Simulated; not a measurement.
# NiPSe3: which magnetic order is lowest, part 2 of 2

Does NiPSe3 prefer parallel or opposed moments?

Plane-wave spin-polarised DFT; first run at PBE with U = 6 eV on Ni d; each input names its own settings.

So far, largest site moment (μB): step 2 (order 1, typed as ferro ++) 1.41; step 3 (order 2, typed as antiferro q=(0,1/2,0) +−+−) 1.37; step 4 (order 3, typed as antiferro +−) 1.37.

In doubt: couplings from runs with rigid moments are approximate, which bears on exchange couplings and what follows from them.

### Step 5. Start 4: antiferro q=(0,1/2,0) +−−+

To compare like with like, the orbital state of the lowest run so far is carried over.

The cell is doubled to 20 atoms to hold this order.

File input.yaml:

```yaml
crystal:
  lattice:
    - [3.080181, -5.338396, 0.0]
    - [6.160362, 10.676792, 0.0]
    - [-2.047523, 0.0, 6.623039]
  atoms:
    - { symbol: Ni, position: [0.333351, 0.3333245, 0.0], spin: 2.0 }
    - { symbol: Ni, position: [0.333351, 0.8333245, 0.0], spin: -2.0 }
    - { symbol: Ni, position: [0.666649, 0.1666755, 0.0], spin: -2.0 }
    - { symbol: Ni, position: [0.666649, 0.6666755, 0.0], spin: 2.0 }
    - { symbol: P, position: [0.943587, 0.4717935, 0.830796] }
    - { symbol: P, position: [0.943587, 0.9717935, 0.830796] }
    - { symbol: P, position: [0.056413, 0.0282065, 0.169204] }
    - { symbol: P, position: [0.056413, 0.5282065, 0.169204] }
    - { symbol: Se, position: [0.28155, 0.140775, 0.768851] }
    - { symbol: Se, position: [0.28155, 0.640775, 0.768851] }
    - { symbol: Se, position: [0.71845, 0.359225, 0.231149] }
    - { symbol: Se, position: [0.71845, 0.859225, 0.231149] }
    - { symbol: Se, position: [0.922756, 0.282227, 0.768952] }
    - { symbol: Se, position: [0.922756, 0.782227, 0.768952] }
    - { symbol: Se, position: [0.564454, 0.461378, 0.768952] }
    - { symbol: Se, position: [0.564454, 0.961378, 0.768952] }
    - { symbol: Se, position: [0.077244, 0.217773, 0.231048] }
    - { symbol: Se, position: [0.077244, 0.717773, 0.231048] }
    - { symbol: Se, position: [0.435546, 0.038622, 0.231048] }
    - { symbol: Se, position: [0.435546, 0.538622, 0.231048] }
magnetization:
  spin_polarized: true
kpoints:
  mp_grid: { grid: [6, 3, 4] }
hamiltonian:
  xc: pbe
  hubbard:
    occupation_matrices:
      a0_more:
        matrix:
          - [0.9936, -0.0002, 0.0002, 0.0, 0.0]
          - [-0.0002, 0.9892, 0.0002, 0.0002, 0.0]
          - [0.0002, 0.0002, 0.9892, 0.0, -0.0003]
          - [0.0, 0.0002, 0.0, 0.9903, 0.0001]
          - [0.0, 0.0, -0.0003, 0.0001, 0.9904]
      a0_less:
        matrix:
          - [0.9901, 0.0002, 0.0002, 0.0001, -0.0003]
          - [0.0002, 0.5366, -0.002, -0.3039, 0.0015]
          - [0.0002, -0.002, 0.534, -0.0011, 0.305]
          - [0.0001, -0.3039, -0.0011, 0.7786, 0.0009]
          - [-0.0003, 0.0015, 0.305, 0.0009, 0.7781]
      a1_more:
        matrix:
          - [0.9936, -0.0002, 0.0002, 0.0, 0.0]
          - [-0.0002, 0.9892, 0.0002, 0.0002, 0.0]
          - [0.0002, 0.0002, 0.9892, 0.0, -0.0003]
          - [0.0, 0.0002, 0.0, 0.9903, 0.0001]
          - [0.0, 0.0, -0.0003, 0.0001, 0.9904]
      a1_less:
        matrix:
          - [0.9901, 0.0002, 0.0002, 0.0001, -0.0003]
          - [0.0002, 0.5366, -0.002, -0.3039, 0.0015]
          - [0.0002, -0.002, 0.534, -0.0011, 0.305]
          - [0.0001, -0.3039, -0.0011, 0.7786, 0.0009]
          - [-0.0003, 0.0015, 0.305, 0.0009, 0.7781]
    sites:
      - { site: 0, l: d, u_eff: 6.0, starting_ns: [{ spin: up, occupation_matrix: a0_more }, { spin: down, occupation_matrix: a0_less }] }
      - { site: 1, l: d, u_eff: 6.0, starting_ns: [{ spin: up, occupation_matrix: a0_less }, { spin: down, occupation_matrix: a0_more }] }
      - { site: 2, l: d, u_eff: 6.0, starting_ns: [{ spin: up, occupation_matrix: a1_less }, { spin: down, occupation_matrix: a1_more }] }
      - { site: 3, l: d, u_eff: 6.0, starting_ns: [{ spin: up, occupation_matrix: a1_more }, { spin: down, occupation_matrix: a1_less }] }
scf:
  occupations: { method: fermi_dirac, width: 0.1 }
  lower_state_search: "off"
checkpoint:
  write: ground.run
  compress: false
  write_wavefunctions: false
  write_every: 100000
```

Run with:

```console
$ dft run input.yaml --threads 4 --pin off --max-ram 15360MiB --backend cpu --events-out ev --progress --plain --runs-dir out
```

Elapsed: 79 s, on 4 threads of Arm Neoverse V2, shared host; peak memory 4.9 GiB.

The run ends antiferromagnetic, with moments up to 1.40 μB, 0.137 meV an atom below the first run in free energy.

### Step 6. Start 5: ferro ++

An open shell under U can end in several orbital states, so this order is run again from the occupation matrices of the lowest run so far.

File input.yaml:

```yaml
crystal:
  lattice:
    - [3.080181, -5.338396, 0.0]
    - [3.080181, 5.338396, 0.0]
    - [-2.047523, 0.0, 6.623039]
  atoms:
    - { symbol: Ni, position: [0.333351, 0.666649, 0.0], spin: 2.0 }
    - { symbol: Ni, position: [0.666649, 0.333351, 0.0], spin: 2.0 }
    - { symbol: P, position: [0.943587, 0.943587, 0.830796] }
    - { symbol: P, position: [0.056413, 0.056413, 0.169204] }
    - { symbol: Se, position: [0.28155, 0.28155, 0.768851] }
    - { symbol: Se, position: [0.71845, 0.71845, 0.231149] }
    - { symbol: Se, position: [0.922756, 0.564454, 0.768952] }
    - { symbol: Se, position: [0.564454, 0.922756, 0.768952] }
    - { symbol: Se, position: [0.077244, 0.435546, 0.231048] }
    - { symbol: Se, position: [0.435546, 0.077244, 0.231048] }
magnetization:
  spin_polarized: true
kpoints:
  mp_grid: { grid: [6, 6, 4] }
hamiltonian:
  xc: pbe
  hubbard:
    occupation_matrices:
      a0_more:
        matrix:
          - [0.9936, -0.0002, 0.0002, 0.0, 0.0]
          - [-0.0002, 0.9892, 0.0002, 0.0002, 0.0]
          - [0.0002, 0.0002, 0.9892, 0.0, -0.0003]
          - [0.0, 0.0002, 0.0, 0.9903, 0.0001]
          - [0.0, 0.0, -0.0003, 0.0001, 0.9904]
      a0_less:
        matrix:
          - [0.9901, 0.0002, 0.0002, 0.0001, -0.0003]
          - [0.0002, 0.5366, -0.002, -0.3039, 0.0015]
          - [0.0002, -0.002, 0.534, -0.0011, 0.305]
          - [0.0001, -0.3039, -0.0011, 0.7786, 0.0009]
          - [-0.0003, 0.0015, 0.305, 0.0009, 0.7781]
      a1_more:
        matrix:
          - [0.9936, -0.0002, 0.0002, 0.0, 0.0]
          - [-0.0002, 0.9892, 0.0002, 0.0002, 0.0]
          - [0.0002, 0.0002, 0.9892, 0.0, -0.0003]
          - [0.0, 0.0002, 0.0, 0.9903, 0.0001]
          - [0.0, 0.0, -0.0003, 0.0001, 0.9904]
      a1_less:
        matrix:
          - [0.9901, 0.0002, 0.0002, 0.0001, -0.0003]
          - [0.0002, 0.5366, -0.002, -0.3039, 0.0015]
          - [0.0002, -0.002, 0.534, -0.0011, 0.305]
          - [0.0001, -0.3039, -0.0011, 0.7786, 0.0009]
          - [-0.0003, 0.0015, 0.305, 0.0009, 0.7781]
    sites:
      - { site: 0, l: d, u_eff: 6.0, starting_ns: [{ spin: up, occupation_matrix: a0_more }, { spin: down, occupation_matrix: a0_less }] }
      - { site: 1, l: d, u_eff: 6.0, starting_ns: [{ spin: up, occupation_matrix: a1_more }, { spin: down, occupation_matrix: a1_less }] }
scf:
  occupations: { method: fermi_dirac, width: 0.1 }
  lower_state_search: "off"
checkpoint:
  write: ground.run
  compress: false
  write_wavefunctions: false
  write_every: 100000
```

Run time: 69 s. Hardware: 4 threads; peak memory 2.4 GiB; 4.6 min of CPU time.

The run ends ferromagnetic, with moments up to 1.41 μB.

It ends on the same state as the earlier run of this order.

### Step 7. The states side by side

Lowest of the starts tried; no proof of the ground state. Ranking, by row:

```tsv
typed order	final state	order kept	energy over the lowest (meV an atom)	energy (meV a magnetic atom)	largest moment (μB)	net moment (μB a cell)	atoms
antiferro q=(0,1/2,0) +-+-	antiferromagnetic	yes	0	0	1.366	0	20
antiferro +-	antiferromagnetic	yes	1.911	9.557	1.372	0	10
antiferro q=(0,1/2,0) +--+	antiferromagnetic	yes	9.787	48.93	1.4	0	20
ferro ++	ferromagnetic	yes	9.923	49.62	1.405	3.981	10
```

### Step 8. Do the couplings give these energies?

Couplings from a run on the lowest state (rigid moments), the nearest shells, then any above a tenth of the largest J:

```tsv
pair	distance (Å)	mean J (meV)	range within the shell (meV)
Ni–Ni	3.56	0.265	0.16
Ni–Ni	6.16	-0.0880	0.029
Ni–Ni	6.93	-0.0110	0.011
Ni–Ni	7.11	-6.92	0.18
Ni–Ni	7.79	-0.516	0.043
Ni–Ni	8.56	-0.160	0.071
Ni–Ni	9.41	-0.0255	0.034
Ni–Ni	9.93	-0.00483	0.013
```

With E = −Σ J e·e over ordered pairs, summed pair by pair out to 10.68 Å, the orders cost (meV a magnetic atom):

```tsv
typed order	self-consistent	from the couplings
antiferro q=(0,1/2,0) +-+-	0.0	0.0
antiferro +-	9.6	4.7
antiferro q=(0,1/2,0) +--+	48.9	40.5
ferro ++	49.6	48.4
```

### Step 9. Results

```json
{
  "lowest state found": "antiferromagnetic (typed antiferro q=(0,1/2,0) +−+−)",
  "largest site moment in that state": "1.37 μB",
  "net moment a cell in that state": "0 μB",
  "next state": "antiferromagnetic, 9.56 meV a magnetic atom higher"
}
```

**Reading.** Of the runs that finished, the antiferromagnetic state from the start «antiferro q=(0,1/2,0) +−+−» lies lowest, with moments up to 1.37 μB, 9.6 meV a magnetic atom below the next, another antiferromagnetic state. The moments on Ni change by no more than 3 % between the orders, so they keep their size. A coupling run on the lowest state with moments reads a negative rotation (-1.6 meV a cell at q = (-0.50, 0.00, 0.00) of its cell, a point of a coarse mesh), so another order, collinear or not, may lie lower; for orders in the ranking the self-consistent energies outweigh this reading. The couplings rank the orders as the self-consistent runs do; the largest miss is 8.41 meV, on an order at 48.9 meV.

**Limits.** Only 4 distinct end states were reached, which is no proof of the ground state: further patterns and wavevectors are not in the ranking. The cell is a computed entry of a database, at its computed volume; whether it is the phase that this substance takes at low temperature was not checked, so the results belong to this structure alone. The program's own search for lower states was off in the run that this rests on.

[Logs and program files are shortened in this print: banners, set-up blocks, solver, clock and traceback lines can be left out without a mark of their own.]

[Logs are printed without paths, hosts, clocks, repeated set-up lines and the standing remarks that a program may print on its own settings, such as how far it seeks lower states.]

[Hosts, paths, dates, database ids (printed as entryN), source tags and the programs' standing remarks are cut or masked in the printed files.]

[Where a cell is said to come from a database of computed structures, the database is the Materials Project.]
